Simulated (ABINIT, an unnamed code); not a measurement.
# A GW run on CaO2 (I4/mmm) in ABINIT, with inputs changed

A base run on CaO2 (I4/mmm), then changed inputs.

Main program and level: ABINIT 10.8.3; PBEsol and many-body steps on it, plane waves.

### Step 1. The starting structure

It takes space group I4/mmm (No. 139, tetragonal). Conventional cell: a = 3.280 Å, b = 3.280 Å, c = 6.715 Å, α = 90.00°, β = 90.00°, γ = 90.00°. Nearest to Ca lie 10 O at 2.44 to 2.61 Å. O has 1 O at 1.50 Å and 5 Ca at 2.44 to 2.61 Å nearest. Farther neighbours and most contacts between anions are not listed.

The cell and positions are those that the Materials Project relaxed with its own functionals (PBE, PBE+U or r2SCAN), kept fixed.

### Step 2. Screening, 4×4×4 mesh, 34 bands, screening to 114.3 eV

This step: ABINIT 10.8.3; RPA screening on PBEsol, plane waves, norm-conserving pseudopotentials.

The RPA dielectric matrix is built and inverted for each q.

File run.abi:

```
acell 3*1.0 Angstrom
rprim 
  -1.640122151100 1.640122151100 3.357568460000
  1.640122151100 -1.640122151100 3.357568460000
  1.640122151100 1.640122151100 -3.357568460000
ntypat 2
znucl 20 8
natom 3
typat 1 2 2
xred 
  0.500000000000 0.500000000000 0.000000000000
  0.887950980000 0.887950980000 0.000000000000
  0.112049020000 0.112049020000 0.000000000000
pp_dirpath "pseudos"
pseudos "Ca.upf, O.upf"
ecut 36
ngkpt 4 4 4
nshiftk 1
shiftk 0 0 0
kptopt 1
chksymbreak 0
istwfk *1
occopt 1
irdwfk 1
optdriver 3
nband 34
ecuteps 4.2
inclvkb 2
awtr 1
symchi 1
indata_prefix "in"
outdata_prefix "out"
tmpdata_prefix "tmp"
```

The run is started by

```bash
OMP_NUM_THREADS=1 mpirun -n 4 abinit run.abi > log
```

Log:

```text
.Version 10.8.3 of ABINIT. v10.8.2 released Aug 2026.

 Symmetries : space group I4/m m m (#139); Bravais tI (body-center tetrag.)
[... echo of the input left out ...]
== DATASET  1 ==================================================================
-   mpi_nproc: 4, omp_nthreads: 1 (-1 if OMP is not activated)

--- !DatasetInfo
iteration_state: {dtset: 1, }
dimensions: {natom: 3, nkpt: 13, mband: 34, nsppol: 1, nspinor: 1, nspden: 1, mpw: 2540, }
cutoff_energies: {ecut:  36.0, pawecutdg:  -1.0, }
electrons: {nelect:   2.20000000E+01, charge:   0.00000000E+00, occopt:   1.00000000E+00, tsmear:   1.00000000E-02, }

 SCREENING: Calculation of the susceptibility and dielectric matrices

 Based on a program developped by R.W. Godby, V. Olevano, G. Onida, and L. Reining.
 Incorporated in ABINIT by V. Olevano, G.-M. Rignanese, and M. Torrent.
.Using double precision arithmetic ; gwpc =  8

[... cell and pseudopotentials left out ...]
--------------------------------------------------------------------------------

 ==== K-mesh for the wavefunctions ====
 Number of points in the irreducible wedge :    13
[... list of points left out ...]
 Together with 16 symmetry operations and time-reversal symmetry
 yields    64 points in the full Brillouin Zone.

 ==== Q-mesh for the screening function ====
 Number of points in the irreducible wedge :    13
[... list of points left out ...]
 Together with 16 symmetry operations and time-reversal symmetry
 yields    64 points in the full Brillouin Zone.

 setmesh: FFT mesh size selected  =    72x   72x   72
          total number of points  =       373248

 vcoul_init : cutoff-mode = AUXILIARY_FUNCTION
 q-points for optical limit:   1
     1)      0.000010    0.000020    0.000030

- screening: taking advantage of time-reversal symmetry
- Maximum band index for partially occupied states nbvw = 11
- Remaining bands to be divided among processors   nbcw = 23
- Number of bands treated by each node ~5

 Number of electrons calculated from density =   22.0000; Expected =   22.0000
 average of density, n =  0.090238
 r_s =    1.3831
 omega_plasma =   28.9768 [eV]

 calculating chi0 at frequencies [eV] :
  1    0.000000E+00    0.000000E+00
  2    0.000000E+00    2.897677E+01

--------------------------------------------------------------------------------
  q-point number  1        q = ( 0.000000, 0.000000, 0.000000) [r.l.u.]
--------------------------------------------------------------------------------
[... chi0 elements left out ...]
 For q-point:  0.000010 0.000020 0.000030
  dielectric constant =   3.3254
  dielectric constant without local fields =   3.5928

  Average fulfillment of the sum rule on Im[epsilon] for q-point    1 :     32.21  [%]
[... wings left out ...]
  q-point number  2        q = ( 0.250000, 0.000000, 0.000000) [r.l.u.]
--------------------------------------------------------------------------------
[... chi0 elements left out ...]
  Average fulfillment of the sum rule on Im[epsilon] for q-point    2 :     52.86  [%]

 [... 11 further q-points ...]
```

Wall time 2.1 min (4 MPI ranks of Arm Neoverse V2, shared host); peak memory 5.7 GiB.

This step gave:

```
ε∞ with local fields, on this mesh, along the program's q direction : 3.325
the same without local fields                                       : 3.593
plasma frequency                                                    : 28.98 eV
plane waves in the screening matrix                                 : 105
```

Local fields lower ε∞ by 7 %. On a Γ-centred mesh this coarse the value itself is usually too large, while a short band sum pulls it down.

### Step 3. Base

The self-energy is evaluated for the states that the input lists, and the levels follow from it, in one-shot runs by the linearised quasiparticle equation.

This step: G0W0 on PBEsol, plane waves, norm-conserving pseudopotentials.

run.abi, as its differences from that of step 2:

```diff
@@ -24,8 +24,19 @@
 irdwfk 1
-optdriver 3
+optdriver 4
 nband 34
+gwcalctyp 0
+ecutsigx 36
+symsigma 1
+nkptgw 3
+kptgw 
+  0.5000000000 0.5000000000 0.5000000000
+  -0.2500000000 -0.2500000000 0.2500000000
+  0.0000000000 0.0000000000 0.0000000000
+bdgw 
+  10 13
+  10 13
+  10 13
 ecuteps 4.2
-inclvkb 2
-awtr 1
-symchi 1
+irdscr 1
+ppmodel 1
 indata_prefix "in"
```

Log:

```text
.Version 10.8.3 of ABINIT. v10.8.2 released Aug 2026.

 Symmetries : space group I4/m m m (#139); Bravais tI (body-center tetrag.)
[... echo of the input left out ...]
== DATASET  1 ==================================================================
-   mpi_nproc: 4, omp_nthreads: 1 (-1 if OMP is not activated)

--- !DatasetInfo
iteration_state: {dtset: 1, }
dimensions: {natom: 3, nkpt: 13, mband: 34, nsppol: 1, nspinor: 1, nspden: 1, mpw: 2540, }
cutoff_energies: {ecut:  36.0, pawecutdg:  -1.0, }
electrons: {nelect:   2.20000000E+01, charge:   0.00000000E+00, occopt:   1.00000000E+00, tsmear:   1.00000000E-02, }

 SIGMA: Calculation of the GW corrections

 Based on a program developped by R.W. Godby, V. Olevano, G. Onida, and L. Reining.
 Incorporated in ABINIT by V. Olevano, G.-M. Rignanese, and M. Torrent.
.Using double precision arithmetic ; gwpc =  8

[... cell and pseudopotentials left out ...]
--------------------------------------------------------------------------------

 ==== K-mesh for the wavefunctions ====
 Number of points in the irreducible wedge :    13
[... list of points left out ...]
 Together with 16 symmetry operations and time-reversal symmetry
 yields    64 points in the full Brillouin Zone.

 ==== Q-mesh for screening function ====
 Number of points in the irreducible wedge :    13
[... list of points left out ...]
 Together with 16 symmetry operations and time-reversal symmetry
 yields    64 points in the full Brillouin Zone.

 vcoul_init : cutoff-mode = AUXILIARY_FUNCTION
 q-points for optical limit:   1
     1)      0.000010    0.000020    0.000030
 setmesh: FFT mesh size selected  =   120x  120x  120
          total number of points  =      1728000

 Number of electrons calculated from density =   22.0000; Expected =   22.0000
 average of density, n =  0.090238
 r_s =    1.3831
 omega_plasma =   28.9768 [eV]

 === KS Band Gaps ===
  >>>> For spin  1
   Minimum direct gap =   2.9358 [eV], located at k-point      :   0.5000  0.5000  0.5000
   Fundamental gap    =   2.9348 [eV], Top of valence bands at :   0.5000  0.5000  0.5000
                                       Bottom of conduction at :  -0.2500 -0.2500  0.2500
 SIGMA fundamental parameters:
 PLASMON POLE MODEL  1
 number of plane-waves for SigmaX                 2525
 number of plane-waves for SigmaC and W            105
 number of plane-waves for wavefunctions          2525
 number of bands                                    34
 number of independent spin polarizations            1
 number of spinorial components                      1
 number of k-points in IBZ                          13
 number of q-points in IBZ                          13
 number of symmetry operations                      16
 number of k-points in BZ                           64
 number of q-points in BZ                           64
 number of frequencies for dSigma/dE                 9
 frequency step for dSigma/dE [eV]                0.25
 number of omega for Sigma on real axis              0
 max omega for Sigma on real axis  [eV]           0.00
 zcut for avoiding poles [eV]                     0.10

 EPSILON^-1 parameters (SCR file):
 dimension of the eps^-1 matrix on file            105
 dimension of the eps^-1 matrix used               105
 number of plane-waves for wavefunctions          2525
 number of bands                                    34
 number of q-points in IBZ                          13
 number of frequencies                               2
 number of real frequencies                          1
 number of imag frequencies                          1

 matrix elements of self-energy operator (all in [eV])

 Perturbative Calculation

--- !SelfEnergy_ee
iteration_state: {dtset: 1, }
kpoint     : [   0.500,    0.500,    0.500, ]
spin       : 1
KS_gap     :    2.936
QP_gap     :    5.807
Delta_QP_KS:    2.872
data: !SigmaeeData |
     Band     E0 <VxcDFT>   SigX SigC(E0)      Z dSigC/dE  Sig(E)    E-E0       E
       10   5.158 -20.226 -25.887   5.021   0.797  -0.255 -20.736  -0.510   4.648
       11   5.158 -20.226 -25.887   5.021   0.797  -0.255 -20.736  -0.510   4.648
       12   8.094 -17.996 -11.681  -3.391   0.808  -0.238 -15.634   2.362  10.455
       13   8.174 -12.356  -6.121  -3.488   0.860  -0.163  -9.994   2.361  10.536

--- !SelfEnergy_ee
iteration_state: {dtset: 1, }
kpoint     : [  -0.250,   -0.250,    0.250, ]
spin       : 1
KS_gap     :    3.467
QP_gap     :    6.497
Delta_QP_KS:    3.030
data: !SigmaeeData |
     Band     E0 <VxcDFT>   SigX SigC(E0)      Z dSigC/dE  Sig(E)    E-E0       E
       10   4.626 -19.468 -25.190   4.965   0.798  -0.253 -20.072  -0.604   4.021
       11   4.626 -19.468 -25.190   4.965   0.798  -0.253 -20.072  -0.604   4.021
[...]
--- !SelfEnergy_ee
iteration_state: {dtset: 1, }
kpoint     : [   0.000,    0.000,    0.000, ]
spin       : 1
KS_gap     :    4.770
QP_gap     :    8.097
Delta_QP_KS:    3.327
data: !SigmaeeData |
     Band     E0 <VxcDFT>   SigX SigC(E0)      Z dSigC/dE  Sig(E)    E-E0       E
[...]
11   4.019 -18.590 -24.397   4.903   0.799  -0.252 -19.312  -0.722   3.297
       12   8.788 -13.094  -6.455  -3.597   0.856  -0.168 -10.489   2.605  11.394
       13   9.572 -20.399 -12.835  -3.859   0.795  -0.257 -17.452   2.947  12.519

== END DATASET(S) ==============================================================
================================================================================

 -outvars: echo values of variables after computation  --------
           etotal      0.0000000000E+00
            nband          34
             nkpt          13
          spgroup         139
 [... the other variables as echoed above ...]

 Calculation completed.
```

The job ended after 34 s (4 MPI ranks; peak memory 7.8 GiB).

Numbers from this step:

* G0W0 gap on the points computed: 5.807 eV
* starting gap on the mesh: 2.935 eV
* k of the valence top: 0.5, 0.5, 0.5
* k of the conduction bottom: 0.5, 0.5, 0.5
* Z at the valence top: 0.797
* Z at the conduction bottom: 0.808
* least direct G0W0 gap on the computed points: 5.807 eV

The gap on the mesh goes from 2.93 eV to 5.81 eV, a correction of +2.87 eV.

[end of part 1 of 2]

[Paths, hosts, dates, memory and timing lines, banners, echoed tables and standing remarks are left out of the program output.]

[Logs are printed without paths, hosts, clocks, repeated set-up lines and the standing remarks that a program may print on its own settings, such as how far it seeks lower states.]

[Runs of the session that timed out or met a known fault of the program may be left out.]

[Hosts, paths, dates, database ids (printed as entryN), source tags and the programs' standing remarks are cut or masked in the printed files.]

[G0W0 gaps are taken among the corrected bands and points alone; a level outside them can change the order at an edge.]

[Where the unnamed code stands beside ABINIT at settings called matched, ABINIT's density can come from a denser mesh and the files from another edition; pairs whose starting gaps differed by over 0.03 eV were left out, so agreement reads better than it is.]
